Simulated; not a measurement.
# Magnetic state of GdNiGe3 from several starts, part 2 of 2

Aim: find out whether GdNiGe3 carries moments, and which collinear order costs least.

Plane-wave spin-polarised DFT; first run at PBE with U = 6 eV on Gd f; each input names its own settings.

So far, largest site moment (μB): step 2 (start 1: ferro ++++) 7.10; step 3 (run 2 (antiferro +−+−)) 7.11; step 4 (order 3, typed as antiferro +−−+) 7.11.

## (5) Start 4: ferri ++−−

Level of this step: PBE with U = 6 eV on Gd f; plane-wave spin-polarised DFT, collinear, PAW, self-consistent single point; PAW set soft_1.

A self-consistent run from these starting moments shows which magnetic state they lead to.

input.yaml

```yaml
crystal:
  lattice:
    - [2.070199, -10.823014, 0.0]
    - [2.070199, 10.823014, 0.0]
    - [0.0, 0.0, 4.127765]
  atoms:
    - { symbol: Gd, position: [0.168436, 0.831564, 0.5], spin: 7.0 }
    - { symbol: Gd, position: [0.831564, 0.168436, 0.5], spin: 7.0 }
    - { symbol: Ni, position: [0.38983, 0.61017, 0.0], spin: -1.0 }
    - { symbol: Ni, position: [0.61017, 0.38983, 0.0], spin: -1.0 }
    - { symbol: Ge, position: [0.283452, 0.716548, 0.0] }
    - { symbol: Ge, position: [0.716548, 0.283452, 0.0] }
    - { symbol: Ge, position: [0.442826, 0.557174, 0.5] }
    - { symbol: Ge, position: [0.557174, 0.442826, 0.5] }
    - { symbol: Ge, position: [0.057261, 0.942739, 0.0] }
    - { symbol: Ge, position: [0.942739, 0.057261, 0.0] }
magnetization:
  spin_polarized: true
kpoints:
  mp_grid: { grid: [8, 8, 8] }
hamiltonian:
  xc: pbe
  hubbard:
    sites: [{ species: Gd, l: f, u_eff: 6.0 }]
    projectors: ortho-atomic
  pseudopotentials: { kind: paw, paw: { folder: soft_1 } }
scf:
  occupations: { method: fermi_dirac, width: 0.05 }
  lower_state_search: "off"
checkpoint:
  write: ground.run
  compress: false
  write_wavefunctions: false
  write_every: 100000
```

The run is started by

```sh
> dft run input.yaml --threads 8 --pin off --max-ram 15360MiB --backend cpu --events-out ev --progress --plain --runs-dir out
```

Numbers of over 12 decimals in the logs are rounded to 6 here.

The log of the run:

```text
[...]
Crystal: 10 atoms, lattice volume = 184.972 Å³
Basis set: ecut = 420 eV, 3603 PW (Γ), FFT grids on a1+a2, a2, a3
Bands: 104, of which v1, the nominal top of the filled ones, is band 78 counted from 1 (77 counted from 0)
Symmetry: 8 space group operations
[...]
k-points: 105 of 512
[...]
Starting moments: Σ|m| = 16 μB on 4 of 10 sites
[...]
Free energy (F): -56120.172522 eV
[...]
Internal energy: -56120.148323 eV  (E = F + TS)
E sigma→0 (E₀):  -56120.160422 eV
Entropy (-TS):   -0.024199 eV (-2.420 meV/atom)
Fermi energy:    13.318754 eV
[...]
Occupation matrices written to <dir>
[key lines of the parts left out:]
SCF converged after 19 iterations
Magnetization: 14.2822 μB (85.1411 up, 70.8589 down)
```

The job ended after 84 s (8 threads of Arm Neoverse V1, shared host; peak memory 3.5 GiB; 11 min of CPU time).

The run ends ferromagnetic, with moments up to 7.10 μB; some typed moments fell under 0.15 μB.

## (6) Start 5: ferri +−++

Edit input.yaml of step 5 so:

```diff
@@ -7,5 +7,5 @@
     - { symbol: Gd, position: [0.168436, 0.831564, 0.5], spin: 7.0 }
-    - { symbol: Gd, position: [0.831564, 0.168436, 0.5], spin: 7.0 }
-    - { symbol: Ni, position: [0.38983, 0.61017, 0.0], spin: -1.0 }
-    - { symbol: Ni, position: [0.61017, 0.38983, 0.0], spin: -1.0 }
+    - { symbol: Gd, position: [0.831564, 0.168436, 0.5], spin: -7.0 }
+    - { symbol: Ni, position: [0.38983, 0.61017, 0.0], spin: 1.0 }
+    - { symbol: Ni, position: [0.61017, 0.38983, 0.0], spin: 1.0 }
     - { symbol: Ge, position: [0.283452, 0.716548, 0.0] }
```

The log of the run:

```text
[...]
Crystal: 10 atoms, lattice volume = 184.972 Å³
Basis set: ecut = 420 eV, 3603 PW (Γ), FFT grids on a1+a2, a2, a3
Bands: 104, of which v1, the nominal top of the filled ones, is band 78 counted from 1 (77 counted from 0)
Symmetry: 4 space group operations
[...]
k-points: 105 of 512 (time reversal used)
[...]
Free energy (F): -56120.183979 eV
[...]
Internal energy: -56120.160664 eV  (E = F + TS)
E sigma→0 (E₀):  -56120.172321 eV
Entropy (-TS):   -0.023315 eV (-2.332 meV/atom)
Fermi energy:    13.316270 eV
[...]
Occupation matrices written to <dir>
[key lines of the parts left out:]
SCF converged after 22 iterations
Magnetization: -0.0000 μB (78.0000 up, 78.0000 down)
```

Wall time 2.8 min (8 threads); peak memory 3.6 GiB.

The run ends antiferromagnetic, with moments up to 7.11 μB; some typed moments fell under 0.15 μB, 1.15 meV an atom below the first run in free energy.

## (7) Order 6, typed as ferri +++−

Edit input.yaml of step 6 so:

```diff
@@ -7,5 +7,5 @@
     - { symbol: Gd, position: [0.168436, 0.831564, 0.5], spin: 7.0 }
-    - { symbol: Gd, position: [0.831564, 0.168436, 0.5], spin: -7.0 }
+    - { symbol: Gd, position: [0.831564, 0.168436, 0.5], spin: 7.0 }
     - { symbol: Ni, position: [0.38983, 0.61017, 0.0], spin: 1.0 }
-    - { symbol: Ni, position: [0.61017, 0.38983, 0.0], spin: 1.0 }
+    - { symbol: Ni, position: [0.61017, 0.38983, 0.0], spin: -1.0 }
     - { symbol: Ge, position: [0.283452, 0.716548, 0.0] }
```

The log of the run:

```text
[...]
Crystal: 10 atoms, lattice volume = 184.972 Å³
Basis set: ecut = 420 eV, 3603 PW (Γ), FFT grids on a1+a2, a2, a3
Bands: 104, of which v1, the nominal top of the filled ones, is band 78 counted from 1 (77 counted from 0)
Symmetry: 4 space group operations
[...]
k-points: 105 of 512 (time reversal used)
[...]
Free energy (F): -56120.172522 eV
[...]
Internal energy: -56120.148323 eV  (E = F + TS)
E sigma→0 (E₀):  -56120.160422 eV
Entropy (-TS):   -0.024199 eV (-2.420 meV/atom)
Fermi energy:    13.318756 eV
[...]
Occupation matrices written to <dir>
[key lines of the parts left out:]
SCF converged after 21 iterations
Magnetization: 14.2822 μB (85.1411 up, 70.8589 down)
```

Run time: 2.6 min. Hardware: 8 threads; peak memory 3.5 GiB.

The run ends ferromagnetic, with moments up to 7.10 μB; some typed moments fell under 0.15 μB.

## (8) Energies of the orders

Lowest of the starts tried; no proof of the ground state; magnetic atoms are those with over 0.25 μB in the lowest state with moments; «order kept» is no where a typed moment turned over or fell under 0.15 μB. Ranking, by row:

```csv
typed order,final state,order kept,energy over the lowest (meV an atom),energy (meV a magnetic atom),largest moment (μB),net moment (μB a cell),atoms
antiferro +--+,antiferromagnetic,no,0,0,7.115,0,10
antiferro +-+-,antiferromagnetic,no,0,0,7.115,0,10
ferri +-++,antiferromagnetic,no,0,0,7.115,0,10
ferri ++--,ferromagnetic,no,1.146,5.729,7.097,14.28,10
ferri +++-,ferromagnetic,no,1.146,5.729,7.097,14.28,10
ferro ++++,ferromagnetic,no,1.146,5.729,7.097,14.28,10
```

## (9) Outcome

```json
{
 "lowest state found": "antiferromagnetic (typed antiferro +−−+)",
 "largest site moment in that state": "7.11 μB",
 "net moment a cell in that state": "0 μB",
 "next state": "ferromagnetic, 5.73 meV a magnetic atom higher"
}
```

Of the runs that finished, the antiferromagnetic state from the start «antiferro +−−+» lies lowest, with moments up to 7.11 μB, 5.7 meV a magnetic atom below the next, a ferromagnetic state.

Caveats: Only free energies at a smearing of 0.05 eV are compared; with states at the Fermi level the differences shift at zero width. Only 2 distinct collinear end states were compared; further patterns, canted and longer-period orders are not in the ranking. The cell is a computed entry of a database, at its computed volume; whether it is the phase that this substance takes at low temperature was not checked, so the results belong to this structure alone. The program's own search for lower states was off in the run that this rests on. The 4f shell is half filled, so it carries no orbital moment to first order.

[Logs and program files are shortened in this print: banners, set-up blocks, solver, clock and traceback lines can be left out without a mark of their own.]

[Logs are printed without paths, hosts, clocks, repeated set-up lines and the standing remarks that a program may print on its own settings, such as how far it seeks lower states.]

[Hosts, paths, dates, database ids (printed as entryN), source tags and the programs' standing remarks are cut or masked in the printed files.]

[Where a cell is said to come from a database of computed structures, the database is the Materials Project.]
